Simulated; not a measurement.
# Formation energy and levels of the substitutional impurity As_S in CaLa2S4 (I-42d)

Charge states of As_S in CaLa2S4 (I-42d), set against the band edges. Model: a cell of 28 host atoms with 1 S taken out and 1 As put in.

Main program and level: unnamed code; place-levels on PBEsol runs: charge-transition levels and formation energies with image-charge correction and potential alignment at the atomic sites; PAW set soft_1.

## Step 1: The structure

The cell holds 28 atoms: 4 Ca, 8 La, 15 S and 1 As. Its edges and angles: a = 8.547 Å, b = 8.547 Å, c = 8.593 Å, α = 90.0°, β = 90.0°, γ = 90.0°. It derives from CaLa2S4 (space group I-42d). Nearest the centre at fractional (0.823, 0.575, 0.551): As16 at 0.00 Å, Ca2 at 2.86 Å, La6 at 2.88 Å, La8 at 2.89 Å, La12 at 3.01 Å, Ca3 at 3.06 Å, La9 at 3.09 Å, S18 at 3.26 Å.

The host's dielectric constants go in as inputs: (7.84, 7.84, 7.91) for the electrons alone, (19.33, 19.33, 21.07) with the ions, computed on the host (DFPT, PBEsol).

The cell's shortest repeat is 8.5 Å.

## Step 2: What was run first

A transition level is the Fermi level at which two charge states cost the same, so each charge needs its own total energy, at its own relaxed structure.

Each atom starts 0.03 Å or so off its site in a random direction. Forces are taken on a 2×2×2 shifted mesh. The cell holds 1 electron more than the neutral one, with a uniform background that keeps it neutral on the whole.

The sampling was tested on the host first: at the k-points planned (1x1x1 Gamma-centred) its energy lies 0.127 eV an atom from the dense-mesh value, so the final energies take a denser sampling.

One state's input; the others differ in charge, spin, start and seed, and in occupations where the table says so.

File qm1.relax/input.yaml:

```yaml
crystal:
  lattice:
    - [8.54720124, 0.0, 0.0]
    - [0.0, 8.54720124, 0.0]
    - [0.0, 0.0, 8.59312352]
  atoms:
    - { symbol: Ca, position: [0.0, 0.0, 0.0] }
    - { symbol: Ca, position: [0.5, 0.5, 0.5] }
    - { symbol: Ca, position: [0.0, 0.5, 0.25] }
    - { symbol: Ca, position: [0.5, 0.0, 0.75] }
    - { symbol: La, position: [0.37057024, 0.75, 0.125] }
    - { symbol: La, position: [0.87057024, 0.25, 0.625] }
    - { symbol: La, position: [0.25, 0.12942976, 0.375] }
    - { symbol: La, position: [0.75, 0.62942976, 0.875] }
    - { symbol: La, position: [0.12942976, 0.75, 0.625] }
    - { symbol: La, position: [0.62942976, 0.25, 0.125] }
    - { symbol: La, position: [0.25, 0.37057024, 0.875] }
    - { symbol: La, position: [0.75, 0.87057024, 0.375] }
    - { symbol: S, position: [0.07463264, 0.82254869, 0.30055676] }
    - { symbol: S, position: [0.57463264, 0.32254869, 0.80055676] }
    - { symbol: S, position: [0.32254869, 0.07463264, 0.05055676] }
    - { symbol: S, position: [0.82254869, 0.57463264, 0.55055676] }
    - { symbol: S, position: [0.32254869, 0.42536736, 0.19944324] }
    - { symbol: S, position: [0.82254869, 0.92536736, 0.69944324] }
    - { symbol: S, position: [0.17745131, 0.42536736, 0.55055676] }
    - { symbol: S, position: [0.67745131, 0.92536736, 0.05055676] }
    - { symbol: S, position: [0.42536736, 0.82254869, 0.44944324] }
    - { symbol: S, position: [0.92536736, 0.32254869, 0.94944324] }
    - { symbol: S, position: [0.07463264, 0.67745131, 0.94944324] }
    - { symbol: S, position: [0.57463264, 0.17745131, 0.44944324] }
    - { symbol: S, position: [0.17745131, 0.07463264, 0.69944324] }
    - { symbol: S, position: [0.67745131, 0.57463264, 0.19944324] }
    - { symbol: S, position: [0.42536736, 0.67745131, 0.80055676] }
    - { symbol: S, position: [0.92536736, 0.17745131, 0.30055676] }
  supercell: [1, 1, 1]
  defects: [{ substitution: { at: 15, symbol: As } }]
total_charge: -1
basis:
  ecutwfc: 420
  xc_grid: 2
hamiltonian:
  xc: pbesol
  pseudopotentials: { kind: paw, paw: { folder: soft_1 }, xc_functional: pbe }
kpoints:
  mp_grid: { grid: [2, 2, 2], shift: [0.5, 0.5, 0.5] }
scf:
  occupations: { method: fixed }
  max_iter: 60
output:
  forces: true
  charged_corrections:
    epsilon: [7.84, 7.84, 7.91]
    static_epsilon: [19.33, 19.33, 21.07]
relax:
  f_tol: 0.02
  max_steps: 80
  random_displacement: { amplitude: 0.03, seed: 8718 }
checkpoint:
  write: "../qm1.relax.run"
  compress: false
  write_wavefunctions: true
  write_every: 100000
```

Run with:

```
$ dft run input.yaml --threads 4 --pin off --max-ram 15073MiB --backend cpu --events-out ev --progress --plain --runs-dir out
```

The run of this state that the levels use, under PBEsol:

File qm1.point/input.yaml:

```yaml
crystal:
  checkpoint: "../qm1.relax.run"
  host: checkpoint
total_charge: -1
basis:
  ecutwfc: 420
  xc_grid: 2
hamiltonian:
  xc: pbesol
  pseudopotentials: { kind: paw, paw: { folder: soft_1 }, xc_functional: pbe }
kpoints:
  mp_grid: { grid: [2, 2, 2], shift: [0.5, 0.5, 0.5] }
scf:
  occupations: { method: fixed }
  max_iter: 60
output:
  forces: true
  eigenvalues: true
  charged_corrections:
    epsilon: [7.84, 7.84, 7.91]
    static_epsilon: [19.33, 19.33, 21.07]
    defect_position: [0.822549, 0.574633, 0.550557]
  eigenstates: { localisation: true }
  populations: true
  band_densities: [{ bands: [v1, v1] }, { bands: [c1, c1] }]
  write_density: true
  write_potential: true
  volumetric_format: npy
checkpoint:
  read: "../qm1.relax.run"
  write: "../qm1.point.run"
  compress: false
  write_wavefunctions: false
  write_every: 100000
```

Relaxations under PBEsol at a 2×2×2 shifted mesh; times on 4 threads of Intel Xeon 6975P-C (Granite Rapids), shared host:

```tsv
charge	moment (μB)	occupations	outcome	steps	largest displacement against the far atoms (Å)	time
−1	0	fixed	converged	4	0.06	23 s
0	1	fixed	converged	6	0.16	64 s
```

Single points under PBEsol at a 2×2×2 shifted mesh; times on 4 threads of Intel Xeon 6975P-C (Granite Rapids), shared host:

```tsv
charge	moment (μB)	occupations	outcome	time
−1	0	fixed	converged	6.2 s
0	1	fixed	converged	15 s
```

Distances (Å) from As16 to the nearest atoms after relaxation with PBEsol:

```tsv
charge	moment (μB)	1.	2.	3.	4.	5.	6.
−1	0	La 2.90	Ca 2.90	La 2.94	La 2.99	Ca 3.01	La 3.05
0	1	S 2.95	La 2.95	Ca 2.96	La 2.97	La 3.04	La 3.06
```

## Step 3: place-levels, PBEsol, a 2×2×2 shifted mesh

A charged cell interacts with its images and the background, and its potential has another zero than the host's. place-levels removes the first by a point-charge model, screened by the static dielectric constant since the ions have relaxed around the charge, and the second by comparing potentials at atoms far from the defect.

The host is a run of the defect-free crystal in the same cutoffs, grids and k-points, so that basis and sampling errors cancel in part in the differences. Its band edges come from a run of the primitive cell that searches the zone for them. Chemical potentials are energies per atom of S (S12 rings, Pnnm, not the stable S8 form) and As (grey arsenic (A7)), run with the same functional and cutoff.

File levels.point.yaml:

```yaml
host:
  run: host.point.run
  levels_from: { run: edges.point.run }
states: [qm1.point.run, q0_M1.point.run]
geometry_from:
  qm1.point.run: qm1.relax.run
  q0_M1.point.run: q0_M1.relax.run
  host.point.run: host.relax.run
chemical_potentials:
  S:
    energy: -884.879195
    dataset: "<sha256 of the dataset>"
  As:
    energy: -4813.029612
    dataset: "<sha256 of the dataset>"
epsilon: [7.84, 7.84, 7.91]
static_epsilon: [19.33, 19.33, 21.07]
vertical:
  - { from: qm1.point.run, to: qm1.point_neutral.run }
```

Run with:

```
$ dft place-levels levels.point.yaml -- --threads 4 --pin off --max-ram 15073MiB
```

Numbers of over 12 decimals in the logs are rounded to 6 here.

Output:

```text
[... repeated set-up lines and file paths are left out, and long positions are rounded to six places ...]
(0/-1) 0.719 eV above the valence edge, 1.206 eV under the conduction edge
formation energy of charge 0: +2.895 eV with the Fermi level at the valence edge
formation energy of charge -1: +3.614 eV with the Fermi level at the valence edge
vertical -1 to 0: no energy, since no alignment is typed
  the change from vertical[0].from (qm1.point.run) to vertical[0].to (qm1.point_neutral.run): by its potential at epsilon [7.84, 7.84, 7.91] it stands at 0.817 0.568 0.556, with an rms radius of about 2.4 Å (1.0 1.6 1.5 Å across the planes of the cell's [...]
  edges by pbesol of host.levels_from (edges.point.run), its mesh sampled to repeats of 37.08 Å (the valence edge +0.347 eV and the conduction edge -0.340 eV from those of the host's own run), gap 1.925 eV; the host is sampled to repeats of 24.18 Å
  the defect's cells are sampled to repeats of 24.18 Å, like sampling
  charge 0: +0.000 eV for its dipole among its images, +0.001 omitted
  charge -1: -74603.2890 eV with its correction of +0.010 eV, at epsilon [19.33, 19.33, 21.07], aligned at sites: +0.1103 eV, mean over 10 atomic sites at or beyond 4.27 Å from the defect at [0.8225, 0.5746, 0.5506], with +0.000000 for the charge's moments [...]
  of states[1] (q0_M1.point.run): its displacements don't fall off away from the defect: farther atoms stand 0.012 Å off the host's places. [...]
  of states[0] (qm1.point.run): it parts from the run at its places by a charge that spreads by about 1.6 Å along one vector (1.5 Å or more is wide), by its potential at epsilon [7.84, 7.84, 7.91], taken for that of held ions (one typed too small widens it), [...]
  of vertical[0].from (qm1.point.run): it parts from the run at its places by a charge that spreads by about 1.6 Å along one vector (1.5 Å or more is wide), by its potential at epsilon [7.84, 7.84, 7.91], taken for that of held ions (one typed too small [...]
```

Wall time 0.13 s (4 threads of Intel Xeon 6975P-C (Granite Rapids), shared host).

Under PBEsol the gap is 1.93 eV, (0/−1) 0.72 eV.

Levels between the charges placed, in eV above the valence top:

```tsv
	gap (eV)	(0/−1)
PBEsol	1.93	0.72
```

Corrections by state:

```tsv
charge	moment (μB)	image terms and alignment (eV)	band filling (eV)	ε used	over the lowest of its charge, as the program ranks them, band filling apart (eV)
0	1.0	0.000	-	-	0.000
−1	0.0	0.010	-	principal values (19.33, 19.33, 21.07)	0.000
```

The charged structures listed were also run neutral, and place-levels reads from each pair, by the potential or the spins, how wide the charge is by which they differ; that can be the carrier of either run.

```tsv
charge	rms radius (Å)	spread where it is widest against the cell (Å)	wide from (Å)	reading
−1	2.4	1.60	1.48	wide
```

The neutral runs of these pairs need not share the spin of the lowest neutral state, and very wide values only mean spread over the cell.

From the program's caveats on the states, each cut to its opening words:

- charge 0 (1 μB): its displacements don't fall off away from the defect: farther atoms stand 0.012 Å off the host's places
- charge −1: it parts from the run at its places by a charge that spreads by about 1.6 Å along one vector (1.5 Å or more is wide), by its potential at epsilon [7.84, 7.84, [...]

Chemical potentials of the elements' reference phases, run alike. Formation energy by charge state (elemental references; gap 1.93 eV):

```tsv
charge	at valence top (eV)	at conduction bottom (eV)	correction included (eV)
0	2.89	2.89	0.00
−1	3.61	1.69	0.01
```

Fermi level (eV), lowest formation energy (eV) and a bar from the least value:
```
     0.00       2.89 ##############################
     0.17       2.89 ##############################
     0.35       2.89 ##############################
     0.52       2.89 ##############################
     0.70       2.89 ##############################
     0.87       2.74 ##########################
     1.05       2.56 ######################
     1.23       2.39 #################
     1.40       2.21 #############
     1.58       2.04 #########
     1.75       1.86 ####
     1.93       1.69
```

## Step 4: Placing the levels, PBEsol, k-mesh 1x1x1 Gamma

The energy is taken again at the zone centre alone, on the same structure.

File qm1.s0/input.yaml:

```yaml
crystal:
  checkpoint: "../qm1.relax.run"
  host: checkpoint
total_charge: -1
basis:
  ecutwfc: 420
  xc_grid: 2
hamiltonian:
  xc: pbesol
  pseudopotentials: { kind: paw, paw: { folder: soft_1 }, xc_functional: pbe }
kpoints:
  mp_grid: { grid: [1, 1, 1] }
scf:
  occupations: { method: fermi_dirac, width: 0.01 }
  max_iter: 60
output:
  forces: true
  eigenvalues: true
  charged_corrections:
    epsilon: [7.84, 7.84, 7.91]
    static_epsilon: [19.33, 19.33, 21.07]
    defect_position: [0.822549, 0.574633, 0.550557]
checkpoint:
  read: "../qm1.relax.run"
  write: "../qm1.s0.run"
  compress: false
  write_wavefunctions: false
  write_every: 100000
```

The job ended after 1.9 s (4 threads; peak memory 0.73 GiB; 5.5 s of CPU time).

File levels.s0.yaml:

```yaml
host:
  run: host.s0.run
  levels_from: { run: edges.s0.run }
states: [qm1.s0.run, q0_M1.s0.run]
geometry_from:
  qm1.s0.run: qm1.relax.run
  q0_M1.s0.run: q0_M1.relax.run
  host.s0.run: host.relax.run
chemical_potentials:
  S:
    energy: -884.879195
    dataset: "<sha256 of the dataset>"
  As:
    energy: -4813.029612
    dataset: "<sha256 of the dataset>"
```

Run with:

```
$ dft place-levels levels.s0.yaml -- --threads 4 --pin off --max-ram 15073MiB
```

Output:

```text
(0/-1) 1.146 eV above the valence edge, 0.779 eV under the conduction edge
formation energy of charge 0: +2.551 eV with the Fermi level at the valence edge
formation energy of charge -1: +3.698 eV with the Fermi level at the valence edge
  edges by pbesol of host.levels_from (edges.s0.run), its mesh sampled to repeats of 37.08 Å (the valence edge -0.048 eV and the conduction edge -0.005 eV from those of the host's own run), gap 1.925 eV; the host is sampled to repeats of 8.55 Å
[... the lines on each state left out ...]
```

The job ended after 0.1 s (4 threads).

Under PBEsol the gap is 1.93 eV, (0/−1) 1.15 eV; the stage before (PBEsol, at other k-points) gave a gap of 1.93 eV and levels within 0.43 eV of these.

## Step 5: Levels against the band edges, PBEsol, k-mesh 1x1x1 quarter point

The energy is taken again at one point at (¼, ¼, ¼), on the same structure.

qm1.s1/input.yaml, as its differences from qm1.s0/input.yaml of step 4:

```diff
@@ -11,3 +11,3 @@
 kpoints:
-  mp_grid: { grid: [1, 1, 1] }
+  mp_grid: { grid: [1, 1, 1], shift: [0.25, 0.25, 0.25] }
 scf:
@@ -24,3 +24,3 @@
   read: "../qm1.relax.run"
-  write: "../qm1.s0.run"
+  write: "../qm1.s1.run"
   compress: false
```

Elapsed: 3.2 s, on 4 threads; peak memory 0.93 GiB.

File levels.s1.yaml:

```yaml
host:
  run: host.s1.run
  levels_from: { run: edges.s1.run }
states: [qm1.s1.run, q0_M1.s1.run]
geometry_from:
  qm1.s1.run: qm1.relax.run
  q0_M1.s1.run: q0_M1.relax.run
  host.s1.run: host.relax.run
chemical_potentials:
  S:
    energy: -884.879195
    dataset: "<sha256 of the dataset>"
  As:
    energy: -4813.029612
    dataset: "<sha256 of the dataset>"
```

Run with:

```
$ dft place-levels levels.s1.yaml -- --threads 4 --pin off --max-ram 15073MiB
```

Output:

```text
(0/-1) 0.717 eV above the valence edge, 1.208 eV under the conduction edge
formation energy of charge 0: +2.910 eV with the Fermi level at the valence edge
formation energy of charge -1: +3.628 eV with the Fermi level at the valence edge
[...]
[... the lines on each state left out ...]
```

The job ended after 0.09 s (4 threads).

Under PBEsol the gap is 1.93 eV, (0/−1) 0.72 eV; the stage before (PBEsol, at other k-points) gave a gap of 1.93 eV and levels within 0.43 eV of these.

(Part 1 of 2 ends here.)

[Logs are printed without paths, hosts, clocks, repeated set-up lines and the standing remarks that a program may print on its own settings, such as how far it seeks lower states.]

[Hosts, paths, dates, database ids (printed as entryN), source tags and the programs' standing remarks are cut or masked in the printed files.]

[Where a table of states has a column of steps, it counts the stored structures, which are thinned; the runs took as many ionic steps or more.]

[A defect's name tells the site on which it was built; relaxed atoms can leave that site.]

[For some hosts the program warned that the k-mesh of the response run may be too coarse for force constants and the static dielectric constant; such warnings are not shown here.]
